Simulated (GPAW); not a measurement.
**Near-edge structure at the Ti K edge of Ti3AlN (Pm-3m)**

Aim: the near-edge shape at the Ti K edge of Ti3AlN (Pm-3m), and what the core hole does to it.

Method: X-ray absorption from dipole matrix elements to empty bands, plane-wave PAW LDA, in GPAW 26.7.0.

This is a report of a sequence of runs, with most program output left out.

### 1. Set-up

It takes space group Pm-3m (No. 221, cubic). Conventional cell: a = 4.117 Å, b = 4.117 Å, c = 4.117 Å, α = 90.00°, β = 90.00°, γ = 90.00°. Nearest to Ti lie 2 N at 2.06 Å. Nearest to Al lie 12 Ti at 2.91 Å. Nearest to N lie 6 Ti at 2.06 Å. Farther neighbours and most contacts between anions are not listed.

As a file:

```xyz
5
Lattice="4.1170 0.0000 0.0000 0.0000 4.1170 0.0000 0.0000 0.0000 4.1170" Properties=species:S:1:pos:R:3 pbc="T T T"
Ti    0.0000    2.0585    2.0585
Ti    2.0585    2.0585    0.0000
Ti    2.0585    0.0000    2.0585
Al    0.0000    0.0000    0.0000
N     2.0585    2.0585    2.0585
```

### 2. Ground state of the crystal

The ground state comes first: it tells whether the system has a gap, which decides how the excited electron is treated.

scf.py reads:

```python
import numpy as np
from ase import Atoms
from ase.parallel import parprint, paropen
from gpaw import GPAW, PW, FermiDirac, Mixer, MixerDif, setup_paths
from gpaw.test import gen
setup_paths.insert(0, '.')
gen('Ti', name='nch1s', xcname='LDA', corehole=(1, 0, 0), write_xml=True)
from gpaw.mpi import world
world.barrier()

atoms = Atoms('Ti3AlN',
    cell=[[4.11700859, 0, 0],
     [0, 4.11700859, 0],
     [0, 0, 4.11700859]],
    scaled_positions=[[0, 0.5, 0.5],
     [0.5, 0.5, 0],
     [0.5, 0, 0.5],
     [0, 0, 0],
     [0.5, 0.5, 0.5]],
    pbc=True)
atoms.calc = calc = GPAW(legacy_gpaw=True, mode=PW(500), xc='LDA', setups={0: 'nch1s'},
    kpts={'size': (6, 6, 6), 'gamma': True}, occupations=FermiDirac(0.05),
    charge=0, mixer=Mixer(0.1, 5, 50), maxiter=150,
    convergence={'density': 0.0001}, txt='scf.txt')
energy = atoms.get_potential_energy() + calc.get_reference_energy()
ef = calc.get_fermi_level()
out = dict(energy=energy, fermi=ef, forces=atoms.get_forces().tolist())
parprint(f'all-electron energy {energy:.4f} eV, Fermi level {ef:.4f} eV')
ev = np.array([[calc.get_eigenvalues(k, s) for k in range(len(calc.get_ibz_k_points()))] for s in range(calc.get_number_of_spins())])
out['homo'], out['lumo'], out['counts'] = ev[ev < ef].max(), ev[ev > ef].min(), sorted(set((ev < ef).sum((0, 2)).tolist()))
out['filled'] = (ev[:, 0] < ef).sum(1).tolist()
import json
with paropen('out.json', 'w') as f:
    json.dump(out, f)
```

Run with:

```bash
> OMP_NUM_THREADS=1 mpirun -n 4 gpaw python scf.py
```

Wall time 19 s (4 MPI ranks of Arm Neoverse V2, shared host); peak memory 0.22 GiB.

The mesh shows no gap, so the system is treated as a metal and the core electron is put at the Fermi level (neutral cell).

### 3. Spectrum without a core hole, Ti atom 1

This cheap baseline ignores the attraction of the hole: it shows the absorber's empty states as they are in the ground state. The data set with a hole of occupation 0 only carries the core orbital.

The absorber has 2 N at 2.06 Å (linear, site symmetry 4/mmm).

xas.py reads:

```python
import numpy as np
from ase import Atoms
from ase.parallel import parprint, paropen
from gpaw import GPAW, PW, FermiDirac, Mixer, MixerDif, setup_paths
from gpaw.test import gen
setup_paths.insert(0, '.')
gen('Ti', name='nch1s', xcname='LDA', corehole=(1, 0, 0), write_xml=True)
from gpaw.mpi import world
world.barrier()

atoms = Atoms('Ti3AlN',
    cell=[[4.11700859, 0, 0],
     [0, 4.11700859, 0],
     [0, 0, 4.11700859]],
    scaled_positions=[[0, 0.5, 0.5],
     [0.5, 0.5, 0],
     [0.5, 0, 0.5],
     [0, 0, 0],
     [0.5, 0.5, 0.5]],
    pbc=True)
atoms.calc = calc = GPAW(legacy_gpaw=True, mode=PW(500), xc='LDA', setups={0: 'nch1s'},
    kpts={'size': (8, 8, 8), 'gamma': True}, occupations=FermiDirac(0.1),
    charge=0, mixer=Mixer(0.1, 5, 50), maxiter=150,
    convergence={'density': 0.0001}, txt='scf.txt')
energy = atoms.get_potential_energy() + calc.get_reference_energy()
ef = calc.get_fermi_level()
out = dict(energy=energy, fermi=ef, forces=atoms.get_forces().tolist())
parprint(f'all-electron energy {energy:.4f} eV, Fermi level {ef:.4f} eV')
ev = np.array([[calc.get_eigenvalues(k, s) for k in range(len(calc.get_ibz_k_points()))] for s in range(calc.get_number_of_spins())])
out['homo'], out['lumo'], out['counts'] = ev[ev < ef].max(), ev[ev > ef].min(), sorted(set((ev < ef).sum((0, 2)).tolist()))
out['filled'] = (ev[:, 0] < ef).sum(1).tolist()

from ase.units import Ha
from gpaw.xas import dipole_matrix_elements
nb = int(calc.get_number_of_electrons() / 2) + 60
top, nb = nb, nb + 8 + nb // 12
nscf = calc.fixed_density(kpts={'size': (6, 6, 6), 'gamma': True}, nbands=nb,
    convergence={'bands': top, 'eigenstates': 1e-5}, maxiter=60, txt='nscf.txt')
cell = atoms.cell.array
ops = [cell.T @ U.T @ np.linalg.inv(cell.T) for U in nscf.wfs.kd.symmetry.op_scc]
E = np.arange(-25, 34, 0.1)
fwhm = np.interp(E, [4, 25], [0.94, 3.5])
Y, X, zero, highest = 0, 0, 1e9, 1e9
for spin in range(nscf.get_number_of_spins()):
    wfs = nscf.wfs
    A = dipole_matrix_elements(wfs.setups[0])
    eps = np.zeros((wfs.kd.nibzkpts, nb))
    d = np.zeros((3, A.shape[1], wfs.kd.nibzkpts, nb), complex)
    for kpt in wfs.kpt_u:
        if kpt.s == spin and 0 in kpt.P_ani:
            eps[kpt.k] = kpt.eps_n * Ha
            d[:, :, kpt.k] = (kpt.weight * wfs.nspins / 2) ** 0.5 * np.inner(A, kpt.P_ani[0])
    world.sum(eps)
    world.sum(d)
    T = np.einsum('amkn,bmkn->abkn', d, d.conj()).real
    T = sum(np.einsum('ai,ijkn,bj->abkn', R, T, R) for R in ops) / len(ops)
    empty = eps > ef
    zero, highest = min(zero, eps[empty].min()), min(highest, eps[:, top - 1].min())
    lines = [(eps, T, empty)] if spin == 0 else lines + [(eps, T, empty)]
for eps, T, empty in lines:
    f = np.einsum('aakn->akn', T).reshape(3, -1)
    x = eps.ravel() - zero
    w = np.interp(x, E, fwhm) / 2.35482
    g = np.exp(-0.5 * ((E[:, None] - x) / w) ** 2) / (w * (2 * np.pi) ** 0.5)
    Y = Y + (f * empty.ravel()) @ g.T
    X = X + (f * ~empty.ravel()) @ g.T
out.update(E=E.round(2).tolist(), xas=Y.tolist(), xes=X.tolist(), zero=zero, valid=highest - zero, nk=len(eps), nb=nb)
for i in range(0, len(E), 10):
    parprint(f'{E[i]:7.2f}', *(f'{v:10.3e}' for v in Y[:, i]))
import json
with paropen('out.json', 'w') as f:
    json.dump(out, f)
```

Run with:

```bash
> OMP_NUM_THREADS=1 mpirun -n 4 gpaw python xas.py
```

The job ended after 76 s (4 MPI ranks; peak memory 0.32 GiB; 5.1 min of CPU time).

The Ti K spectrum, Ti atom 1, no core hole (energy from the lowest empty level; intensity scaled to a mean of 1 over the first 20 eV):

| E (eV) | intensity |
| --- | --- |
| -2.0 | 0.00 |
| -1.5 | 0.00 |
| -1.0 | 0.01 |
| -0.5 | 0.10 |
| 0.0 | 0.41 |
| 0.5 | 0.51 |
| 1.0 | 0.40 |
| 1.5 | 0.41 |
| 2.0 | 0.36 |
| 2.5 | 0.30 |
| 3.0 | 0.29 |
| 3.5 | 0.36 |
| 4.0 | 0.45 |
| 4.5 | 0.55 |
| 5.0 | 0.66 |
| 5.5 | 0.69 |
| 6.0 | 0.59 |
| 6.5 | 0.71 |
| 7.0 | 0.98 |
| 7.5 | 1.17 |
| 8.0 | 1.21 |
| 8.5 | 1.02 |
| 9.0 | 0.72 |
| 9.5 | 0.58 |
| 10.0 | 0.64 |
| 10.5 | 0.79 |
| 11.0 | 0.96 |
| 11.5 | 1.15 |
| 12.0 | 1.37 |
| 12.5 | 1.58 |
| 13.0 | 1.69 |
| 13.5 | 1.68 |
| 14.0 | 1.56 |
| 14.5 | 1.41 |
| 15.0 | 1.29 |
| 15.5 | 1.23 |
| 16.0 | 1.24 |
| 16.5 | 1.32 |
| 17.0 | 1.45 |
| 17.5 | 1.57 |
| 18.0 | 1.63 |
| 18.5 | 1.61 |
| 19.0 | 1.53 |
| 19.5 | 1.41 |
| 20.0 | 1.30 |
| 20.5 | 1.22 |
| 21.0 | 1.19 |
| 21.5 | 1.19 |
| 22.0 | 1.20 |
| 22.5 | 1.21 |
| 23.0 | 1.22 |
| 23.5 | 1.21 |
| 24.0 | 1.21 |
| 24.5 | 1.21 |
| 25.0 | 1.21 |
| 25.5 | 1.20 |
| 26.0 | 1.19 |
| 26.5 | 1.16 |
| 27.0 | 1.13 |
| 27.5 | 1.10 |
| 28.0 | 1.07 |
| 28.5 | 1.05 |
| 29.0 | 1.03 |
| 29.5 | 1.03 |
| 30.0 | 1.03 |
| 30.5 | 1.04 |
| 31.0 | 1.05 |
| 31.5 | 1.07 |
| 32.0 | 1.08 |

Main maxima below 30 eV (height): 0.4 eV (0.53), 5.3 eV (0.70), 7.8 eV (1.22), 13.2 eV (1.70), 18.1 eV (1.63) and 23.1 eV (1.22). A K edge sees empty p states, which here mix into the lowest empty bands, so that weight starts at the zero.

The same matrix elements for filled bands give the Ti K emission of Ti atom 1 (ground-state approximation; energy from the lowest empty level, largest value 1):

| E (eV) | emission |
| --- | --- |
| -24.00 | 0.00 |
| -23.25 | 0.00 |
| -22.50 | 0.00 |
| -21.75 | 0.00 |
| -21.00 | 0.00 |
| -20.25 | 0.00 |
| -19.50 | 0.00 |
| -18.75 | 0.00 |
| -18.00 | 0.00 |
| -17.25 | 0.00 |
| -16.50 | 0.01 |
| -15.75 | 0.22 |
| -15.00 | 0.52 |
| -14.25 | 0.19 |
| -13.50 | 0.01 |
| -12.75 | 0.00 |
| -12.00 | 0.00 |
| -11.25 | 0.00 |
| -10.50 | 0.00 |
| -9.75 | 0.00 |
| -9.00 | 0.00 |
| -8.25 | 0.00 |
| -7.50 | 0.06 |
| -6.75 | 0.36 |
| -6.00 | 0.38 |
| -5.25 | 0.78 |
| -4.50 | 0.93 |
| -3.75 | 0.35 |
| -3.00 | 0.28 |
| -2.25 | 0.63 |
| -1.50 | 0.46 |
| -0.75 | 0.17 |
| 0.00 | 0.13 |
| 0.75 | 0.01 |
| 1.50 | 0.00 |
| 2.25 | 0.00 |
| 3.00 | 0.00 |

Emission maxima: -15.0 eV (0.52), -4.8 eV (1.00) and -2.0 eV (0.70).

### 4. Reference energy of the supercell

The photon energy needs a difference of total energies, so the cell and mesh of the coming hole run are first run without a hole.

Changes to scf.py since step 2:

```diff
@@ -10,14 +10,29 @@
 
-atoms = Atoms('Ti3AlN',
-    cell=[[4.11700859, 0, 0],
-     [0, 4.11700859, 0],
-     [0, 0, 4.11700859]],
-    scaled_positions=[[0, 0.5, 0.5],
+atoms = Atoms('Ti12Al4N4',
+    cell=[[4.11700859, 4.11700859, 4.11700859],
+     [-4.11700859, 4.11700859, -4.11700859],
+     [-4.11700859, 4.11700859, 4.11700859]],
+    scaled_positions=[[0.25, 0, 0.25],
+     [0.75, 0.5, 0.25],
+     [0.25, 0.5, 0.75],
+     [0.75, 0, 0.75],
+     [0.5, 0.25, 0.75],
+     [0, 0.75, 0.75],
+     [0.5, 0.75, 0.25],
+     [0, 0.25, 0.25],
+     [0.25, 0.75, 0],
+     [0.75, 0.25, 0],
+     [0.25, 0.25, 0.5],
+     [0.75, 0.75, 0.5],
+     [0, 0, 0],
      [0.5, 0.5, 0],
+     [0, 0.5, 0.5],
      [0.5, 0, 0.5],
-     [0, 0, 0],
-     [0.5, 0.5, 0.5]],
+     [0.5, 0, 0],
+     [0, 0.5, 0],
+     [0.5, 0.5, 0.5],
+     [0, 0, 0.5]],
     pbc=True)
 atoms.calc = calc = GPAW(legacy_gpaw=True, mode=PW(500), xc='LDA', setups={0: 'nch1s'},
-    kpts={'size': (6, 6, 6), 'gamma': True}, occupations=FermiDirac(0.05),
+    kpts={'size': (4, 4, 4), 'gamma': True}, occupations=FermiDirac(0.1),
     charge=0, mixer=Mixer(0.1, 5, 50), maxiter=150,
```

Run with:

```bash
> OMP_NUM_THREADS=1 mpirun -n 4 gpaw python scf.py
```

It took 4.1 min on 4 MPI ranks; peak memory 0.52 GiB; 16 min of CPU time.

Reference energy: -310445.987 eV with the cores included.

### 5. Spectrum with XCH, Ti atom 1

The holes are 7.1 Å apart. In GPAW the data set carries the hole's charge, so charge=0 means a charged cell and charge=-1 a neutral one. The excited electron is kept in the cell, where it fills the lowest empty states and screens the hole. After the field has converged, empty bands are computed with the density fixed and the dipole matrix elements are summed.

Changes to xas.py since step 3:

```diff
@@ -6,3 +6,3 @@
 setup_paths.insert(0, '.')
-gen('Ti', name='nch1s', xcname='LDA', corehole=(1, 0, 0), write_xml=True)
+gen('Ti', name='fch1s', xcname='LDA', corehole=(1, 0, 1), write_xml=True)
 from gpaw.mpi import world
@@ -10,15 +10,30 @@
 
-atoms = Atoms('Ti3AlN',
-    cell=[[4.11700859, 0, 0],
-     [0, 4.11700859, 0],
-     [0, 0, 4.11700859]],
-    scaled_positions=[[0, 0.5, 0.5],
+atoms = Atoms('Ti12Al4N4',
+    cell=[[4.11700859, 4.11700859, 4.11700859],
+     [-4.11700859, 4.11700859, -4.11700859],
+     [-4.11700859, 4.11700859, 4.11700859]],
+    scaled_positions=[[0.25, 0, 0.25],
+     [0.75, 0.5, 0.25],
+     [0.25, 0.5, 0.75],
+     [0.75, 0, 0.75],
+     [0.5, 0.25, 0.75],
+     [0, 0.75, 0.75],
+     [0.5, 0.75, 0.25],
+     [0, 0.25, 0.25],
+     [0.25, 0.75, 0],
+     [0.75, 0.25, 0],
+     [0.25, 0.25, 0.5],
+     [0.75, 0.75, 0.5],
+     [0, 0, 0],
      [0.5, 0.5, 0],
+     [0, 0.5, 0.5],
      [0.5, 0, 0.5],
-     [0, 0, 0],
-     [0.5, 0.5, 0.5]],
+     [0.5, 0, 0],
+     [0, 0.5, 0],
+     [0.5, 0.5, 0.5],
+     [0, 0, 0.5]],
     pbc=True)
-atoms.calc = calc = GPAW(legacy_gpaw=True, mode=PW(500), xc='LDA', setups={0: 'nch1s'},
-    kpts={'size': (8, 8, 8), 'gamma': True}, occupations=FermiDirac(0.1),
-    charge=0, mixer=Mixer(0.1, 5, 50), maxiter=150,
+atoms.calc = calc = GPAW(legacy_gpaw=True, mode=PW(500), xc='LDA', setups={0: 'fch1s'},
+    kpts={'size': (4, 4, 4), 'gamma': True}, occupations=FermiDirac(0.1),
+    charge=-1, mixer=Mixer(0.1, 5, 50), maxiter=150,
     convergence={'density': 0.0001}, txt='scf.txt')
@@ -34,5 +49,5 @@
 from gpaw.xas import dipole_matrix_elements
-nb = int(calc.get_number_of_electrons() / 2) + 60
+nb = int(calc.get_number_of_electrons() / 2) + 229
 top, nb = nb, nb + 8 + nb // 12
-nscf = calc.fixed_density(kpts={'size': (6, 6, 6), 'gamma': True}, nbands=nb,
+nscf = calc.fixed_density(kpts={'size': (5, 5, 5), 'gamma': True}, nbands=nb,
     convergence={'bands': top, 'eigenstates': 1e-5}, maxiter=60, txt='nscf.txt')
@@ -40,3 +55,3 @@
 ops = [cell.T @ U.T @ np.linalg.inv(cell.T) for U in nscf.wfs.kd.symmetry.op_scc]
-E = np.arange(-25, 34, 0.1)
+E = np.arange(-6, 34, 0.1)
 fwhm = np.interp(E, [4, 25], [0.94, 3.5])
```

Run with:

```bash
> OMP_NUM_THREADS=1 mpirun -n 4 gpaw python xas.py
```

Run time: 14 min. Hardware: 4 MPI ranks; peak memory 1 GiB.

The Ti K spectrum, Ti atom 1, excited-electron core hole (neutral cell) (energy from the lowest empty level; intensity scaled to a mean of 1 over the first 20 eV):

| E (eV) | intensity |
| --- | --- |
| -2.00 | 0.00 |
| -1.25 | 0.00 |
| -0.50 | 0.09 |
| 0.25 | 0.45 |
| 1.00 | 0.36 |
| 1.75 | 0.38 |
| 2.50 | 0.28 |
| 3.25 | 0.29 |
| 4.00 | 0.43 |
| 4.75 | 0.63 |
| 5.50 | 0.61 |
| 6.25 | 0.64 |
| 7.00 | 1.04 |
| 7.75 | 1.22 |
| 8.50 | 0.94 |
| 9.25 | 0.66 |
| 10.00 | 0.67 |
| 10.75 | 0.87 |
| 11.50 | 1.22 |
| 12.25 | 1.56 |
| 13.00 | 1.71 |
| 13.75 | 1.61 |
| 14.50 | 1.40 |
| 15.25 | 1.28 |
| 16.00 | 1.32 |
| 16.75 | 1.46 |
| 17.50 | 1.59 |
| 18.25 | 1.60 |
| 19.00 | 1.46 |
| 19.75 | 1.27 |
| 20.50 | 1.15 |
| 21.25 | 1.13 |
| 22.00 | 1.15 |
| 22.75 | 1.17 |
| 23.50 | 1.18 |
| 24.25 | 1.18 |
| 25.00 | 1.17 |
| 25.75 | 1.14 |
| 26.50 | 1.09 |
| 27.25 | 1.04 |
| 28.00 | 1.00 |
| 28.75 | 0.98 |
| 29.50 | 0.97 |
| 30.25 | 0.98 |
| 31.00 | 1.01 |
| 31.75 | 1.03 |

Main maxima below 30 eV (height): 0.4 eV (0.46), 5.0 eV (0.65), 7.7 eV (1.23), 13.0 eV (1.71), 17.9 eV (1.61) and 24.3 eV (1.18). 

The total-energy difference is 4969.75 eV. One term is added: -22.68 eV, since the hole is spin-paired here and a spin-polarised one costs that much less in the free atom (computed apart). The photon energy is then 4947.07 eV. The tabulated edge of the element is 4966 eV. The functional leaves an error in such absolute values: in the free atom LDA prices this hole 13.2 eV below PBE (computed apart), and PBE is itself good to a few eV.

### 6. What the core hole does

Both curves are counted from their own zero, so only the shift of weight within the empty states shows.

| E (eV) | no hole | XCH |
| --- | --- | --- |
| -2.0 | 0.00 | 0.00 |
| -1.0 | 0.01 | 0.01 |
| 0.0 | 0.41 | 0.36 |
| 1.0 | 0.40 | 0.36 |
| 2.0 | 0.36 | 0.34 |
| 3.0 | 0.29 | 0.27 |
| 4.0 | 0.45 | 0.43 |
| 5.0 | 0.66 | 0.65 |
| 6.0 | 0.59 | 0.58 |
| 7.0 | 0.98 | 1.04 |
| 8.0 | 1.21 | 1.17 |
| 9.0 | 0.72 | 0.72 |
| 10.0 | 0.64 | 0.67 |
| 11.0 | 0.96 | 0.98 |
| 12.0 | 1.37 | 1.46 |
| 13.0 | 1.69 | 1.71 |
| 14.0 | 1.56 | 1.54 |
| 15.0 | 1.29 | 1.30 |
| 16.0 | 1.24 | 1.32 |
| 17.0 | 1.45 | 1.51 |
| 18.0 | 1.63 | 1.61 |
| 19.0 | 1.53 | 1.46 |
| 20.0 | 1.30 | 1.22 |
| 21.0 | 1.19 | 1.13 |
| 22.0 | 1.20 | 1.15 |
| 23.0 | 1.22 | 1.17 |
| 24.0 | 1.21 | 1.18 |
| 25.0 | 1.21 | 1.17 |
| 26.0 | 1.19 | 1.12 |
| 27.0 | 1.13 | 1.06 |
| 28.0 | 1.07 | 1.00 |
| 29.0 | 1.03 | 0.97 |
| 30.0 | 1.03 | 0.98 |
| 31.0 | 1.05 | 1.01 |
| 32.0 | 1.08 | 1.03 |

With each curve scaled to its own mean, the area from −2 to 6 eV with the hole is 2.7 against 2.9, and the centre of weight from −1 to 20 eV moves by +0.1 eV (first and strongest maxima below 20 eV: 0.4 eV (0.53), 5.3 eV (0.70), 7.8 eV (1.22), 13.2 eV (1.70) and 18.1 eV (1.63) without the hole, 0.4 eV (0.46), 5.0 eV (0.65), 7.7 eV (1.23), 13.0 eV (1.71) and 17.9 eV (1.61) with it), a small effect on these measures.

### 7. What came out

- absorber and edge: Ti K, atom 1 of the ground-state input (counted from 1)
- surroundings: 2 N at 2.06 Å (linear, site symmetry 4/mmm)
- highest intensity below 24 eV: 13.0 eV above the zero, height 1.71
- photon energy of the zero, with the added terms: 4947.1 eV (raw 4969.7 eV; LDA puts this hole about 13 eV below PBE, itself good to a few eV)

In words: The Ti K edge of atom 1, with 2 N at 2.06 Å (linear, site symmetry 4/mmm), has its highest intensity of the first 24 eV at 13.0 eV above the zero, near 4960 eV in photon energy (LDA puts this hole about 13 eV below PBE, itself good to a few eV), 1.7 times the mean level of the first 20 eV (Gaussian full width 0.94 eV up to 4 eV, rising linearly to 3.5 eV at 25 eV). With each curve scaled to its own mean, the area from −2 to 6 eV with the hole is 2.7 against 2.9, and the centre of weight from −1 to 20 eV moves by +0.1 eV (first and strongest maxima below 20 eV: 0.4 eV (0.53), 5.3 eV (0.70), 7.8 eV (1.22), 13.2 eV (1.70) and 18.1 eV (1.63) without the hole, 0.4 eV (0.46), 5.0 eV (0.65), 7.7 eV (1.23), 13.0 eV (1.71) and 17.9 eV (1.61) with it), a small effect on these measures. The strongest dipole feature below the main edge lies at 5.0 eV (height 0.65); the site has an inversion centre, so it comes from p states mixed with the neighbours' empty states, not from local p–d mixing. 1 further run of this session is left out of this account as redundant. Quadrupole 1s→3d transitions, which feed the pre-edge, are not in the dipole spectrum. The structure is a computed Materials Project entry and may be a hypothetical form.

[Logs are printed without paths, hosts, clocks, repeated set-up lines and the standing remarks that a program may print on its own settings, such as how far it seeks lower states.]

[Hosts, paths, dates, database ids (printed as entryN), source tags and the programs' standing remarks are cut or masked in the printed files.]

[Lists of maxima count a maximum above −3 eV only where it reaches 4 % of the highest in the window and stands out from its surroundings by 2 % of it (1.5 % where it reaches 55 %); shoulders and weaker maxima are passed over, and of the rest the first, up to two pre-edge ones and the few strongest are named.]
